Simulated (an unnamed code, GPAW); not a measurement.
# Energy-loss spectra of Ca3SnS (model structure) at finite momentum

Wanted: the plasmon energy of Ca3SnS (model structure) and how it moves with q. The cell was made here by substitution or stacking, whether or not such a phase is known. It was built so: All O replaced by S and Pb replaced by Sn in the Pm-3m structure of Ca3PbO. The cell is first relaxed with the unnamed code.

Main program and level: GPAW 26.7.0; DFT, revPBE, plane-wave PAW (GPAW data sets), scalar-relativistic, RPA, finite momentum transfer.

This is a report of a sequence of runs, with most program output left out.

## Step 1: Set-up

Symmetry: Pm-3m, No. 221, cubic system. The conventional cell has a = 5.036 Å, b = 5.036 Å, c = 5.036 Å, α = 90.00°, β = 90.00°, γ = 90.00°. Nearest to Sn lie 12 Ca at 3.56 Å. Nearest to Ca lie 2 S at 2.52 Å. S has 6 Ca at 2.52 Å nearest. All O replaced by S and Pb replaced by Sn in the Pm-3m structure of Ca3PbO. Farther neighbours and most contacts between anions are not listed.

## Step 2: Relaxation

Spectra hang on bond lengths, so the cell is first brought to its minimum.

This step: DFT, revPBE, plane-wave PAW, default files, scalar-relativistic, relaxation (unnamed code).

input.yaml

```yaml
crystal:
  lattice:
    - [5.03564, 0.0, 0.0]
    - [0.0, 5.03564, 0.0]
    - [0.0, 0.0, 5.03564]
  atoms:
    - { symbol: Sn, position: [0.0, 0.0, 0.0] }
    - { symbol: Ca, position: [0.5, 0.5, 0.0] }
    - { symbol: Ca, position: [0.5, 0.0, 0.5] }
    - { symbol: Ca, position: [0.0, 0.5, 0.5] }
    - { symbol: S, position: [0.5, 0.5, 0.5] }
kpoints:
  mp_grid: { grid: [5, 5, 5] }
scf:
  occupations: { method: fermi_dirac, width: 0.05 }
hamiltonian:
  xc: revpbe
output:
  forces: true
  stress: true
relax:
  f_tol: 0.02
  max_steps: 50
  cell: {}
```

Launch:

```
$ dft run input.yaml --threads 1 --pin off --max-ram 4096MiB --backend cpu --events-out ev --progress --plain --runs-dir out
```

The job ended after 11 s (1 thread of Arm Neoverse V2, shared host; peak memory 0.39 GiB).

Relaxation path:

```
step  energy less that of the first step (eV)  largest force component (eV/Å)  pressure (GPa)  volume (Å³)
   1                                   0.0000                          0.0000           10.04       127.69
   2                                  -0.6645                          0.0000            1.77       147.29
   3                                  -0.6975                          0.0000            0.40       152.29
   4                                  -0.6994                          0.0000            0.03       153.83
  5*                                  -0.7014                          0.0000            0.03       153.83
```

Relaxation steps marked * repeat the geometry before them on a plane-wave basis chosen anew for their cell, so energy and pressure can jump there.

The run keeps the 48 symmetry operations that it works with, so distortions that break them were not tested.

```
conventional cell, symmetrised  before  after   change
                         a (Å)   5.036  5.358   +6.4 %
                         b (Å)   5.036  5.358   +6.4 %
                         c (Å)   5.036  5.358   +6.4 %
              volume (Å³/atom)   25.54  30.77  +20.5 %
```

Final coordinates:

```
Sn Ca S
1.0
     5.35810    0.00000    0.00000
     0.00000    5.35810    0.00000
     0.00000    0.00000    5.35810
Sn Ca S
1 3 1
Direct
  0.00000 0.00000 0.00000
  0.50000 0.50000 0.00000
  0.50000 0.00000 0.50000
  0.00000 0.50000 0.50000
  0.50000 0.50000 0.50000
```

The relaxation ends with a pressure of 0.03 GPa.

## Step 3: Ground state

The self-consistent density comes first; it also tells whether there is a gap, which decides the occupations and the need for a Drude term.

This step: DFT, revPBE, plane-wave PAW (GPAW data sets), scalar-relativistic, ground state (GPAW 26.7.0).

gs.py

```python
from ase import Atoms
from ase.dft.bandgap import bandgap
from gpaw import GPAW, PW, FermiDirac

atoms = Atoms(['Sn', 'Ca', 'Ca', 'Ca', 'S'],
              cell=[[5.35810286, 0.00000000, 0.00000000],
                    [0.00000000, 5.35810286, 0.00000000],
                    [0.00000000, 0.00000000, 5.35810286]],
              scaled_positions=[[0.00000000, 1.00000000, 1.00000000],
                                [0.50000000, 0.50000000, 0.00000000],
                                [0.50000000, 0.00000000, 0.50000000],
                                [1.00000000, 0.50000000, 0.50000000],
                                [0.50000000, 0.50000000, 0.50000000]],
              pbc=[True, True, True])
atoms.calc = GPAW(mode=PW(500), xc='revPBE', kpts={'size': (4, 4, 4), 'gamma': True},
                  occupations=FermiDirac(0.05), maxiter=150, txt='gs.txt')
print('energy (eV)', atoms.get_potential_energy())
print('Fermi level (eV)', atoms.calc.get_fermi_level())
print('valence electrons', atoms.calc.get_number_of_electrons())
print('gap (eV)', bandgap(atoms.calc, output=None)[0])
print('direct gap (eV)', bandgap(atoms.calc, direct=True, output=None)[0])
atoms.calc.write('gs.gpw')
```

Launch:

```
$ OMP_NUM_THREADS=1 python gs.py
```

Read-outs, printed or worked out from the files:

```
energy       : -18.55 eV
Fermi energy : 5.330 eV
electrons    : 50
```

The gap, 0.09 eV, is so small that the occupations stay smeared.

## Step 4: Bands for the response

At the fixed density, many empty bands are solved on the mesh of the response, since the spectrum sums over them.

This step: DFT, revPBE, plane-wave PAW (GPAW data sets), scalar-relativistic, bands at fixed density (GPAW 26.7.0).

nscf.py

```python
from ase.dft.bandgap import bandgap
from gpaw import GPAW, FermiDirac

calc = GPAW('gs.gpw').fixed_density(kpts={'size': (6, 6, 6), 'gamma': True}, nbands=81, convergence={'bands': 75},
                                    occupations=FermiDirac(0.05), txt='nscf.txt')
print('gap (eV)', bandgap(calc, output=None)[0])
print('direct gap (eV)', bandgap(calc, direct=True, output=None)[0])
print('top band over the Fermi level (eV)', min(calc.get_eigenvalues(kpt=k)[74] for k in range(len(calc.get_ibz_k_points()))) - calc.get_fermi_level())
calc.write('full.gpw', mode='all')
```

Launch:

```
$ OMP_NUM_THREADS=1 python nscf.py
```

## Step 5: Loss at finite momentum

At finite momentum transfer the loss function −Im 1/ε shows plasmons and single-particle transitions.

This step: DFT, revPBE, plane-wave PAW (GPAW data sets), scalar-relativistic, RPA, finite momentum transfer (GPAW 26.7.0).

eels.py

```python
import numpy as np
from gpaw.response.df import DielectricFunction

df = DielectricFunction('full.gpw', frequencies={'type': 'nonlinear', 'domega0': 0.03, 'omega2': 8},
                        ecut=50,
                        eta=0.2,
                        nbands=75,
                        txt='df.txt')
for i, q_c in enumerate([[0.1666666667, 0.0000000000, 0.0000000000], [0.3333333333, 0.0000000000, 0.0000000000], [0.5000000000, 0.0000000000, 0.0000000000]]):
    df.get_eels_spectrum(xc='RPA', q_c=np.array(q_c), filename=f'eels_{i}.csv')
```

Launch:

```
$ OMP_NUM_THREADS=1 python eels.py
```

This step gave:

| Property | Result |
| --- | --- |
| centre of weight of the strongest loss peak in the window | 12.04 eV |

The momentum lies along (1.00, 0.00, 0.00); shown as far as the bands summed reach, 18 eV; sum at mesh points, not converged in k. Loss function −Im 1/ε(q,E) against energy loss; read off at these points:

```
energy loss (eV)  q = 0.20 Å⁻¹  q = 0.39 Å⁻¹  q = 0.59 Å⁻¹
             0.0             0             0             0
             1.0        0.0285        0.0228        0.0174
             2.0        0.0652        0.0545        0.0628
             3.0         0.101        0.0959        0.0923
             4.0         0.169         0.147         0.137
             5.0         0.235         0.212         0.174
             6.0         0.433         0.376         0.353
             7.0         0.554         0.470         0.422
             8.0         0.456         0.533         0.488
             9.0         0.644         0.681         0.586
            10.0         0.943         0.780         0.777
            11.0          1.27          1.31          1.16
            12.0          2.37          1.84          1.35
            12.3          2.17          1.74          1.48
            13.0          1.30          1.32          1.11
            14.0         0.995          1.05          1.07
            15.0         0.625         0.683         0.709
            16.0         0.435         0.486         0.549
            17.0         0.453         0.509         0.531
```

The loss function −Im 1/ε(q,E) (q = 0.20 Å⁻¹) has its highest peak at 12.0 eV.

## Step 6: What came out

```yaml
centre_of_weight_of_the_strongest_loss_peak_in_the_window: 12.0 eV
```

What this shows: At q = 0.20 Å⁻¹ the loss function has distinct maxima near 6.9 eV and 12.0 eV. Loss at finite momentum: the centre of weight of the main loss peak, taken over the points above half height, moves from 12.0 eV at q = 0.20 Å⁻¹ to 12.4 eV at 0.59 Å⁻¹. Heights and fine structure depend on the k-mesh and the broadening typed. The window ends at 18 eV, and stronger loss can lie above it. 

[Machine, clock and banner lines and Python warnings are left out of the logs.]

[Logs are printed without paths, hosts, clocks, repeated set-up lines and the standing remarks that a program may print on its own settings, such as how far it seeks lower states.]

[Hosts, paths, dates, database ids (printed as entryN), source tags and the programs' standing remarks are cut or masked in the printed files.]
